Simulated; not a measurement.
## GaN (F-43m): V_N, q = 0

One charge state (0) of a vacancy in GaN (F-43m), run in a cell of 54 host atoms with 1 N taken out.

Calculated with an electronic-structure code; plane-wave PAW DFT, r2SCAN; relaxation and single points of a defect supercell.

## 1. Set-up

The cell holds 53 atoms: 27 Ga and 26 N. Its edges and angles: a = 9.399 Å, b = 9.399 Å, c = 9.399 Å, α = 60.0°, β = 60.0°, γ = 60.0°. It derives from GaN (space group F-43m). Nearest the centre at fractional (0.417, 0.417, 0.417): Ga28 at 1.92 Å, Ga32 at 1.92 Å, Ga44 at 1.92 Å, Ga27 at 1.92 Å, N33 at 3.13 Å, N45 at 3.13 Å, N24 at 3.13 Å, N16 at 3.13 Å.

Structure file:

```xyz
53
Lattice="0.0000 6.6461 6.6461 6.6461 0.0000 6.6461 6.6461 6.6461 0.0000" Properties=species:S:1:pos:R:3 pbc="T T T"
Ga    0.0000    0.0000    0.0000
N     1.1077    1.1077    1.1077
Ga    2.2154    2.2154    0.0000
N     3.3230    3.3230    1.1077
Ga    4.4307    4.4307    0.0000
N     5.5384    5.5384    1.1077
Ga    2.2154    0.0000    2.2154
N     3.3230    1.1077    3.3230
Ga    4.4307    2.2154    2.2154
N     5.5384    3.3230    3.3230
Ga    6.6461    4.4307    2.2154
N     7.7538    5.5384    3.3230
Ga    4.4307    0.0000    4.4307
N     5.5384    1.1077    5.5384
Ga    6.6461    2.2154    4.4307
N     7.7538    3.3230    5.5384
Ga    8.8614    4.4307    4.4307
N     9.9691    5.5384    5.5384
Ga    0.0000    2.2154    2.2154
N     1.1077    3.3230    3.3230
Ga    2.2154    4.4307    2.2154
N     3.3230    5.5384    3.3230
Ga    4.4307    6.6461    2.2154
N     5.5384    7.7538    3.3230
Ga    2.2154    2.2154    4.4307
N     3.3230    3.3230    5.5384
Ga    4.4307    4.4307    4.4307
Ga    6.6461    6.6461    4.4307
N     7.7538    7.7538    5.5384
Ga    4.4307    2.2154    6.6461
N     5.5384    3.3230    7.7538
Ga    6.6461    4.4307    6.6461
N     7.7538    5.5384    7.7538
Ga    8.8614    6.6461    6.6461
N     9.9691    7.7538    7.7538
Ga    0.0000    4.4307    4.4307
N     1.1077    5.5384    5.5384
Ga    2.2154    6.6461    4.4307
N     3.3230    7.7538    5.5384
Ga    4.4307    8.8614    4.4307
N     5.5384    9.9691    5.5384
Ga    2.2154    4.4307    6.6461
N     3.3230    5.5384    7.7538
Ga    4.4307    6.6461    6.6461
N     5.5384    7.7538    7.7538
Ga    6.6461    8.8614    6.6461
N     7.7538    9.9691    7.7538
Ga    4.4307    4.4307    8.8614
N     5.5384    5.5384    9.9691
Ga    6.6461    6.6461    8.8614
N     7.7538    7.7538    9.9691
Ga    8.8614    8.8614    8.8614
N     9.9691    9.9691    9.9691
```

The host's dielectric constants go in as inputs: 6.00 for the electrons alone, 10.56 with the ions, computed on the host (DFPT, PBEsol, on the r2SCAN cell), and a cell off the functional's own equilibrium shifts the ionic part.

The relaxed host is scaled by −1.5 % along all axes; the dielectric constants are those of the unstrained host.

The cell's shortest repeat is 9.4 Å.

The run is spin-polarised, with the moment locked to 1 μB.

## 2. Relaxation, r2SCAN

Each atom starts 0.05 Å or so off its site in a random direction: a symmetric start keeps its symmetry, and would miss off-centre moves and Jahn–Teller distortions. Forces are taken on a 2×2×2 shifted mesh. The electron count is odd, so at least one spin is unpaired; this run locks the moment at 1 μB.

Contents of q0_M1.relax/input.yaml:

```yaml
crystal:
  lattice:
    - [0.0, 2.21536049, 2.21536049]
    - [2.21536049, 0.0, 2.21536049]
    - [2.21536049, 2.21536049, 0.0]
  atoms:
    - { symbol: Ga, position: [0.0, 0.0, 0.0] }
    - { symbol: "N", position: [0.25, 0.25, 0.25] }
  supercell: [3, 3, 3]
  defects: [{ vacancy: 27 }]
basis:
  ecutwfc: 500
  xc_grid: 2
hamiltonian:
  xc: r2scan
  pseudopotentials: { kind: paw, paw: { folder: soft_1 } }
kpoints:
  mp_grid: { grid: [2, 2, 2], shift: [0.5, 0.5, 0.5] }
magnetization:
  spin_polarized: true
  initial_magnetization: 1
  spin_locking: { lock_magnetization: hard }
scf:
  occupations: { method: fixed }
  max_iter: 80
output:
  forces: true
  charged_corrections: { epsilon: 6.0, static_epsilon: 10.56 }
relax:
  f_tol: 0.02
  max_steps: 80
  random_displacement: { amplitude: 0.05, seed: 5494 }
checkpoint:
  write: "../q0_M1.relax.run"
  compress: false
  write_wavefunctions: true
  write_every: 100000
```

Run with:

```console
dft run input.yaml --threads 8 --pin off --max-ram 15073MiB --backend cpu --events-out ev --progress --plain --runs-dir out
```

Numbers of over 12 decimals in the logs are rounded to 6 here.

What it wrote:

```text
[... repeated set-up lines and file paths are left out, and long positions are rounded to six places ...]
Warning: This run holds its total moment fixed (magnetization.spin_locking.lock_magnetization: hard) and mixes its density by anderson or broyden (scf.mixing.algorithm, typed or taken by auto). [...]
Engine: dft, aarch64-unknown-linux-gnu
Pseudopotentials: kind: paw
Pseudopotential: Ga, paw, valence charge 13, recommended cutoff 500 eV (meta_gga), soft_1/Ga.paw
Pseudopotential: N, paw, valence charge 5, recommended cutoff 500 eV (meta_gga), soft_1/N.paw
Functional definition: r2SCAN
  parameter k0 = 0.174
  parameter k1 = 0.065
  parameter a1 = 4.9479
  exchange = r2scan_x(k0 = k0, k1 = k1, a1 = a1)
  correlation = r2scan_c
Crystal: 53 atoms, lattice volume = 587.120 Å³
Basis set: ecut = 500 eV, 15009 PW (Γ), exchange–correlation on 144×144×144 points (8 copies of the dense FFT grid, shifted against one another)
Bands: 294, of which v1, the nominal top of the filled ones, is band 241 counted from 1 (240 counted from 0)
Symmetry: 1 space group operations
k-points: 4 of 8 (time reversal used)
Non-local potential: Ga, projectors of the file, l = 0: 2, l = 1: 2, l = 2: 3, l = 3: 1
Non-local potential: N, projectors of the file, l = 0: 2, l = 1: 2, l = 2: 1
PAW form: soft (Blöchl's): semilocal exchange-correlation on the pseudo side does not see the compensation charge
PAW frozen core: Ga, regenerated for the run's functional (the file was generated under x = pbe(κ = 0.804, μ = 0.219515), c = pbe(β = 0.066725))
PAW frozen core: N, regenerated for the run's functional (the file was generated under x = pbe(κ = 0.804, μ = 0.219515), c = pbe(β = 0.066725))
PAW one-centre angular grid: Ga, 590 points (default); XC on 160 Gauss nodes
PAW one-centre angular grid: N, 302 points (default); XC on 160 Gauss nodes
Initial density: superposition of atomic densities (chi_scale 0.1, normalization cell, long waves kept (reshape's long-wave potential 0.21 eV rms))
Starting moments: Σ|m| = 1 μB on 53 of 53 sites
Initial wavefunctions: pseudopotential atomic-orbital guess
Functional: x = r2scan, c = r2scan; τ floored in thin density (d = 2e-4 eV/Å³)
SCF iter   1: F=—  HF=-112383.655929 eV  |F-HF|=—  |Δ(HF+E_count)|=         —  Δρ=6.04e-2 (↑5.78e-2 ↓6.04e-2)  dr2=6.72e1  dr2_τ=2.08e0  dr2_m=3.81e-2  M=1.000 μB ∫|m|=1.024 μB  β_m=1.20  ethr=3.10e-3  ⟨swp⟩=4.0  Hψ=6230  notcnv=0  defer=388
preconditioner: auto → Resta (q_TF=auto, 2.639 Å⁻¹)  ε∞=4.5  [insulator: Δε(μ)=0.390 eV  Ē_g=18.072 eV  n_scr=168 (ndim 8)  ℏωp=33.6 eV  f_vac=0.000  ε∞_Penn≈4.5]
spin=Collinear: Resta preconditioning applied to the charge; magnetization (m = ρ↑ − ρ↓) channel mixes plain (no charge-response kernel on spin).
SCF iter   2: F=—  HF=-112372.770618 eV  |F-HF|=—  |Δ(HF+E_count)|=    1.09e1  Δρ=3.76e-2 (↑3.76e-2 ↓3.71e-2)  dr2=2.39e1  dr2_τ=9.82e-2  dr2_m=1.41e-3  M=1.000 μB ∫|m|=1.092 μB  β_m=1.20  ethr=3.10e-3  ⟨swp⟩=2.0  Hψ=4499  notcnv=0  defer=400  κ⁻¹=1.0e0(r=1)
SCF iter   3: F=—  HF=-112370.857309 eV  |F-HF|=—  |Δ(HF+E_count)|=    1.91e0  Δρ=1.73e-2 (↑1.68e-2 ↓1.73e-2)  dr2=3.85e0  dr2_τ=2.13e-2  dr2_m=1.43e-3  M=1.000 μB ∫|m|=1.128 μB  β_m=1.20  ethr=3.10e-3  ⟨swp⟩=2.0  Hψ=3901  notcnv=0  defer=404  κ⁻¹=7.8e-2(r=2)
SCF iter   4: F=—  HF=-112370.886020 eV  |F-HF|=—  |Δ(HF+E_count)|=   2.87e-2  Δρ=9.65e-3 (↑9.65e-3 ↓9.47e-3)  dr2=1.23e0  dr2_τ=1.12e-2  dr2_m=3.34e-4  M=1.000 μB ∫|m|=1.113 μB  β_m=1.20  ethr=8.01e-4  ⟨swp⟩=2.0  Hψ=2592  notcnv=0  defer=412  κ⁻¹=1.0e-2(r=3)
SCF iter   5: F=—  HF=-112370.821108 eV  |F-HF|=—  |Δ(HF+E_count)|=   6.49e-2  Δρ=2.45e-3 (↑2.45e-3 ↓2.05e-3)  dr2=5.72e-2  dr2_τ=4.35e-4  dr2_m=5.41e-4  M=1.000 μB ∫|m|=1.097 μB  β_m=1.20  ethr=2.57e-4  ⟨swp⟩=2.8  Hψ=3506  notcnv=0  defer=411  κ⁻¹=2.6e-4(r=4)
SCF iter   6: F=—  HF=-112370.852318 eV  |F-HF|=—  |Δ(HF+E_count)|=   3.12e-2  Δρ=1.75e-3 (↑1.47e-3 ↓1.75e-3)  dr2=2.75e-2  dr2_τ=1.49e-4  dr2_m=2.13e-4  M=1.000 μB ∫|m|=1.104 μB  β_m=1.20  ethr=1.19e-5  ⟨swp⟩=2.4  Hψ=2979  notcnv=0  defer=412  κ⁻¹=2.6e-4(r=5)
SCF iter   7: F=—  HF=-112370.873246 eV  |F-HF|=—  |Δ(HF+E_count)|=   2.09e-2  Δρ=3.69e-4 (↑3.63e-4 ↓3.69e-4)  dr2=2.08e-3  dr2_τ=1.01e-5  dr2_m=2.46e-5  M=1.000 μB ∫|m|=1.105 μB  β_m=1.20  ethr=5.72e-6  ⟨swp⟩=2.0  Hψ=3902  notcnv=0  defer=412  κ⁻¹=1.3e-5(r=6)
SCF iter   8: F=—  HF=-112370.873283 eV  |F-HF|=—  |Δ(HF+E_count)|=   3.66e-5  Δρ=1.64e-4 (↑1.64e-4 ↓1.50e-4)  dr2=4.24e-4  dr2_τ=4.23e-6  dr2_m=3.49e-6  M=1.000 μB ∫|m|=1.101 μB  β_m=1.20  ethr=4.32e-7  ⟨swp⟩=2.0  Hψ=3337  notcnv=0  defer=412  κ⁻¹=5.8e-6(r=7)
SCF iter   9: F=—  HF=-112370.873517 eV  |F-HF|=—  |Δ(HF+E_count)|=   2.34e-4  Δρ=6.81e-5 (↑6.14e-5 ↓6.81e-5)  dr2=4.65e-5  dr2_τ=6.78e-7  dr2_m=1.33e-6  M=1.000 μB ∫|m|=1.101 μB  β_m=1.20  ethr=8.81e-8  ⟨swp⟩=2.0  Hψ=3878  notcnv=0  defer=412  κ⁻¹=1.5e-6(r=8)
SCF iter  10: F=—  HF=-112370.873628 eV  |F-HF|=—  |Δ(HF+E_count)|=   1.11e-4  Δρ=3.86e-5 (↑3.86e-5 ↓3.66e-5)  dr2=1.07e-5  dr2_τ=1.31e-7  dr2_m=2.04e-7  M=1.000 μB ∫|m|=1.102 μB  β_m=1.20  ethr=2.08e-9  ⟨swp⟩=4.0  Hψ=7946  notcnv=0  κ⁻¹=7.7e-7(r=8)
SCF iter  11: F=—  HF=-112370.873663 eV  |F-HF|=—  |Δ(HF+E_count)|=   3.47e-5  Δρ=2.57e-5 (↑2.56e-5 ↓2.57e-5)  dr2=5.14e-6  dr2_τ=4.77e-8  dr2_m=3.69e-8  M=1.000 μB ∫|m|=1.102 μB  β_m=1.20  ethr=2.08e-9  ⟨swp⟩=3.0  Hψ=6232  notcnv=0  κ⁻¹=5.4e-7(r=8)
SCF iter  12: F=-112370.873681 eV  HF=-112370.873679 eV  |F-HF|=2.04e-6  |Δ(HF+E_count)|=   1.59e-5  Δρ=1.19e-5 (↑1.15e-5 ↓1.19e-5)  dr2=1.45e-6  dr2_τ=1.27e-8  dr2_m=2.00e-8  M=1.000 μB ∫|m|=1.101 μB  ethr=1.07e-9  ⟨swp⟩=3.0  Hψ=6232  notcnv=0
SCF 1 converged in 12 iterations: F = -112370.873681 eV  dr2 = 1.45e-6
  greatest PAW one-centre occupation: 0.994 electrons in one spin orbital (limit 2), on the Ga atom at site 47 (counted from 0), in its partial waves of l = 2
relax step   1: F+E_penalty+E_count = -112370.87368093 eV  Δ(F+E_penalty+E_count) = +0.000e0 eV  max|allowed force component| = 1.826e0 eV/Å  Δτ_max = 0.0000 Å  (12 SCF iters, dr2 threshold 1.00e-5 eV, accepted)
[... the SCF cycles and remarks between the steps are left out from here to the last step ...]
relax step   2: F+E_penalty+E_count = -112372.01222827 eV  Δ(F+E_penalty+E_count) = -1.139e0 eV  max|allowed force component| = 9.463e-1 eV/Å  Δτ_max = 0.1099 Å  (8 SCF iters, dr2 threshold 1.00e-4 eV, accepted)
relax step   3: F+E_penalty+E_count = -112372.39610402 eV  Δ(F+E_penalty+E_count) = -3.839e-1 eV  max|allowed force component| = 1.089e-1 eV/Å  Δτ_max = 0.0415 Å  (8 SCF iters, dr2 threshold 5.60e-5 eV, accepted)
[...]
relax step   8: F+E_penalty+E_count = -112372.47749877 eV  Δ(F+E_penalty+E_count) = -4.043e-3 eV  max|allowed force component| = 2.507e-2 eV/Å  Δτ_max = 0.0153 Å  (8 SCF iters, dr2 threshold 1.39e-6 eV, accepted)
SCF iter   1: F=—  HF=-112372.477070 eV  |F-HF|=—  |Δ(HF+E_count)|=         —  Δρ=3.15e-4 (↑2.87e-4 ↓3.15e-4)  dr2=8.01e-4  dr2_τ=4.16e-4  dr2_m=8.05e-6  M=1.000 μB ∫|m|=1.143 μB  β_m=1.20  ethr=2.14e-6  ⟨swp⟩=4.2  Hψ=5558  notcnv=0  defer=412
SCF iter   2: F=—  HF=-112372.477851 eV  |F-HF|=—  |Δ(HF+E_count)|=   7.81e-4  Δρ=2.18e-4 (↑2.18e-4 ↓2.09e-4)  dr2=3.57e-4  dr2_τ=7.55e-7  dr2_m=3.71e-7  M=1.000 μB ∫|m|=1.144 μB  β_m=1.20  ethr=1.67e-7  ⟨swp⟩=2.0  Hψ=4512  notcnv=0  defer=412  κ⁻¹=1.0e0(r=1)
SCF iter   3: F=—  HF=-112372.477827 eV  |F-HF|=—  |Δ(HF+E_count)|=   2.40e-5  Δρ=1.16e-4 (↑1.09e-4 ↓1.16e-4)  dr2=1.00e-4  dr2_τ=4.90e-7  dr2_m=1.54e-7  M=1.000 μB ∫|m|=1.144 μB  β_m=1.20  ethr=7.43e-8  ⟨swp⟩=2.0  Hψ=3673  notcnv=0  defer=393  κ⁻¹=1.4e-1(r=2)
SCF iter   4: F=—  HF=-112372.477836 eV  |F-HF|=—  |Δ(HF+E_count)|=   9.13e-6  Δρ=2.61e-5 (↑2.61e-5 ↓2.54e-5)  dr2=1.10e-5  dr2_τ=7.80e-8  dr2_m=5.36e-8  M=1.000 μB ∫|m|=1.144 μB  β_m=1.20  ethr=2.09e-8  ⟨swp⟩=2.0  Hψ=3712  notcnv=0  defer=393  κ⁻¹=7.6e-3(r=3)
SCF iter   5: F=—  HF=-112372.477819 eV  |F-HF|=—  |Δ(HF+E_count)|=   1.74e-5  Δρ=1.42e-5 (↑1.42e-5 ↓1.29e-5)  dr2=3.54e-6  dr2_τ=1.43e-8  dr2_m=2.24e-8  M=1.000 μB ∫|m|=1.144 μB  β_m=1.20  ethr=2.28e-9  ⟨swp⟩=2.0  Hψ=3702  notcnv=0  defer=393  κ⁻¹=1.9e-3(r=4)
SCF iter   6: F=—  HF=-112372.477820 eV  |F-HF|=—  |Δ(HF+E_count)|=   1.66e-6  Δρ=9.03e-6 (↑8.23e-6 ↓9.03e-6)  dr2=1.39e-6  dr2_τ=5.38e-9  dr2_m=8.81e-9  M=1.000 μB ∫|m|=1.144 μB  β_m=1.20  ethr=7.37e-10  ⟨swp⟩=2.2  Hψ=2844  notcnv=0  defer=393  κ⁻¹=5.4e-4(r=5)
SCF iter   7: F=—  HF=-112372.477820 eV  |F-HF|=—  |Δ(HF+E_count)|=   2.01e-7  Δρ=1.88e-6 (↑1.82e-6 ↓1.88e-6)  dr2=5.26e-8  dr2_τ=3.30e-10  dr2_m=3.58e-9  M=1.000 μB ∫|m|=1.144 μB  β_m=1.20  ethr=2.08e-11  ⟨swp⟩=2.0  Hψ=8043  notcnv=0  κ⁻¹=1.1e-4(r=6)
SCF iter   8: F=-112372.477821 eV  HF=-112372.477821 eV  |F-HF|=8.26e-8  |Δ(HF+E_count)|=   3.26e-8  Δρ=1.13e-6 (↑1.13e-6 ↓1.11e-6)  dr2=1.68e-8  dr2_τ=1.14e-10  dr2_m=1.47e-10  M=1.000 μB ∫|m|=1.144 μB  ethr=1.09e-11  ⟨swp⟩=3.0  Hψ=6000  notcnv=0
SCF 9 converged in 8 iterations: F = -112372.477821 eV  dr2 = 1.68e-8
relax step   9: F+E_penalty+E_count = -112372.47782059 eV  Δ(F+E_penalty+E_count) = -3.218e-4 eV  max|allowed force component| = 9.242e-3 eV/Å  Δτ_max = 0.0054 Å  (8 SCF iters, accepted)
NSCF: frozen V_eff on 4 k-points
the band table was solved once a step of the walk had ended and its energy, with any forces and stress, was formed, with the checks that follow a solve (9071 applications of the Hamiltonian). They found nothing against the state; [...]
iter 1 solved again at ethr=3.48e-12 eV; its pass at ethr=3.10e-3 eV (dr2=1.67e-8 eV) is discarded
SCF iter   1: F=—  HF=-112372.477821 eV  |F-HF|=—  |Δ(HF+E_count)|=         —  Δρ=1.13e-6 (↑1.13e-6 ↓1.11e-6)  dr2=1.68e-8  dr2_τ=1.14e-10  dr2_m=1.47e-10  M=1.000 μB ∫|m|=1.144 μB  β_m=1.20  ethr=3.48e-12  ⟨swp⟩=2.0  Hψ=8466  notcnv=0
SCF iter   2: F=-112372.477821 eV  HF=-112372.477821 eV  |F-HF|=4.46e-8  |Δ(HF+E_count)|=   4.47e-8  Δρ=8.91e-7 (↑8.67e-7 ↓8.91e-7)  dr2=1.07e-8  dr2_τ=6.01e-11  dr2_m=1.19e-11  M=1.000 μB ∫|m|=1.144 μB  ethr=3.48e-12  ⟨swp⟩=3.0  Hψ=4709  notcnv=0
SCF 10 converged in 2 iterations: F = -112372.477821 eV  dr2 = 1.07e-8
NSCF: frozen V_eff on 4 k-points
the band table was solved once a step of the walk had ended and its energy, with any forces and stress, was formed, with the checks that follow a solve (7026 applications of the Hamiltonian). They found nothing against the state; [...]
SCF converged after 2 iterations
Stability not checked: this state was not tested for a lower state beside it, because the mixer in use, unlike msr1, does not test its closes by its own steps (another_mixer; see scf.mixing.algorithm and scf.lower_state_search)
Magnetization: 1.0000 μB (241.0000 up, 240.0000 down)
Absolute magnetization: 1.1386 μB (∫|ρ↑−ρ↓|, with the PAW one-centre terms)
Spin contamination: 0.0077 ħ² per cell (⟨S²⟩ above its minimum at these occupations)
Per-site moments (μB) at R_I (Å): [(9.874163693432652e-5, 0.790832), (0.00154816, 0.790174), (0.000430544, 0.790121), [... 50 left out ...]
Free energy (F): -112372.477821 eV
Harris-Foulkes:  -112372.477821 eV  (|F-HF|=4.46e-8)
Internal energy: -112372.477821 eV  (E = F + TS)
E sigma→0 (E₀):  -112372.477821 eV
Fermi energy:    12.350476 (↑ 12.350476, ↓ 9.859722) eV
--- Per-component energies (eV) ---
  E_band       = -183.985141
  E_kinetic    = 6408.477445
  E_local      = -37235.315640  (includes V_loc(G=0)·N_el)
  E_nonlocal   = -1469.123230
  E_hartree    = 23900.686106
  E_xc         = -3085.405295
  E_vxc        = -3720.137999  (∫ρ·V_xc dr)
  E_paw        = -57681.931503  (= ΣΔE_a)
  E_vpaw       = -12171.695071  (= ΣTr[D̂ρ^β])
  E_aug_tail   = 0.000332  (compensation charges beyond the density's cutoff)
  E_vtau       = 202.438119  (kinetic-family band-sum trace: ∫τ·v_τ [+ j·A + Jᵃ·Aᵃ] dr)
  E_ewald      = -43191.464587
  E_core_change = -18.401449  (= ΣΔE_core)
  E_smearing   = -0.000000  (= −TS)
  E_closure    = 0.000000  (closes the sum)
  Σ components = -112372.477821   (vs F -112372.477821, Δ=0.00e0)
--- Forces (eV/Å), atoms counted from 1 ---
  atom   1  Ga    -0.00082683     0.00026561    -0.00194580
  atom   2  N      0.00101862     0.00115296     0.00074592
  [... 9 atoms left out ...]
  atom  12  N     -0.00000750    -0.00052746    -0.00080978
  [... 3 atoms left out ...]
  atom  16  N      0.00401861    -0.00660987    -0.00014041
  [... 10 atoms left out ...]
  atom  27  Ga    -0.00258048    -0.00461707     0.00927788
  atom  28  Ga     0.00093369    -0.00010391     0.00631249
  atom  29  N      0.00423211     0.00435362     0.00188662
  [... 2 atoms left out ...]
  atom  32  Ga     0.00120209    -0.00342071    -0.00656809
  atom  33  N     -0.00375579    -0.00115766    -0.00018097
  [... 5 atoms left out ...]
  atom  39  N     -0.00094386    -0.00074198    -0.00017845
  [... 4 atoms left out ...]
  atom  44  Ga    -0.00621100     0.00264617    -0.00631660
  atom  45  N     -0.00064887    -0.00392861    -0.00127531
  [... 8 atoms left out ...]
  max |Σ_I F_I| component: 1.66e-3 eV/Å
--- Band table (eV; the first three rows and the last of 8) ---
  k-point 0 ↑: bands = ["-7.0279", "-6.5169", "-6.3162", "-6.2861", [... 286 left out ...] "19.6307", "19.7929", "20.1300", "20.2335"]
  k-point 1 ↑: bands = ["-6.8329", "-6.6524", "-6.4812", "-6.4008", [... 286 left out ...] "19.3575", "19.7282", "19.8656", "19.8899"]
  [... further k-points left out ...]
--- Relaxed structure (9 steps of the walk, 9 accepted, 0 SCFs on fresh bases) ---
  F+E_penalty+E_count = -112372.47782059 eV   max|allowed force component| = 9.242e-3 eV/Å
  atoms:
    - { symbol: Ga, position: [-0.000822, 0.000205, 0.000708] }
    - { symbol: N, position: [0.082572, 0.083589, 0.084025] }
    [... 9 atoms left out ...]
    - { symbol: N, position: [0.079529, 0.417680, 0.751065] }
    [... 3 atoms left out ...]
    - { symbol: N, position: [0.093743, 0.745873, 0.413887] }
    [... 10 atoms left out ...]
    - { symbol: Ga, position: [0.329510, 0.330500, 0.351931] }
    - { symbol: Ga, position: [0.329708, 0.330718, 0.655049] }
    - { symbol: N, position: [0.412956, 0.413968, 0.745739] }
    [... 2 atoms left out ...]
    - { symbol: Ga, position: [0.350903, 0.655346, 0.330665] }
    - { symbol: N, position: [0.418173, 0.751180, 0.417719] }
    [... 5 atoms left out ...]
    - { symbol: N, position: [0.744882, 0.094739, 0.413891] }
    [... 4 atoms left out ...]
    - { symbol: Ga, position: [0.654234, 0.351968, 0.330690] }
    - { symbol: N, position: [0.750142, 0.419214, 0.417707] }
    [... 8 atoms left out ...]
```

Run time: 12 min. Hardware: 8 threads of Arm Neoverse V1, shared host; peak memory 9.3 GiB; 87 min of CPU time.

The steps of the relaxation:

```csv
step,energy less that of the first step (eV),largest force component (eV/Å)
1,0.0000,1.8264
2,-1.1385,0.9463
3,-1.5224,0.1089
4,-1.5281,0.1041
5,-1.5504,0.2868
6,-1.5733,0.2694
7,-1.5998,0.1003
8,-1.6038,0.0251
9,-1.6041,0.0092
```

The atoms that moved most (Å, from the sites as typed, ahead of the random displacement, the mean shift of all atoms taken out):

```csv
atom,dx,dy,dz,length
Ga28,-0.100,-0.100,-0.041,0.148
Ga44,0.100,-0.099,0.042,0.147
Ga32,-0.099,0.100,0.042,0.147
Ga27,0.099,0.099,-0.044,0.147
N26,0.052,0.052,-0.042,0.085
N29,-0.052,-0.052,-0.042,0.085
N16,-0.052,0.052,0.042,0.085
N39,0.051,-0.052,0.042,0.084
```

The largest force component ends at 0.0092 eV/Å, within the tolerance of 0.02 eV/Å. The energy fell by 1.60 eV, counted from the randomly displaced start.

The atoms nearest to the centre after the run:

```csv
atom,distance (Å)
Ga44,1.827
Ga27,1.831
Ga28,1.833
Ga32,1.835
N39,3.056
N26,3.056
N29,3.063
N16,3.065
```

(Continued in part 2 of 2.)

[Logs are printed without paths, hosts, clocks, repeated set-up lines and the standing remarks that a program may print on its own settings, such as how far it seeks lower states.]

[Hosts, paths, dates, database ids (printed as entryN), source tags and the programs' standing remarks are cut or masked in the printed files.]

[A defect's name tells the site on which it was built; relaxed atoms can leave that site.]

[For some hosts the program warned that the k-mesh of the response run may be too coarse for force constants and the static dielectric constant; such warnings are not shown here.]
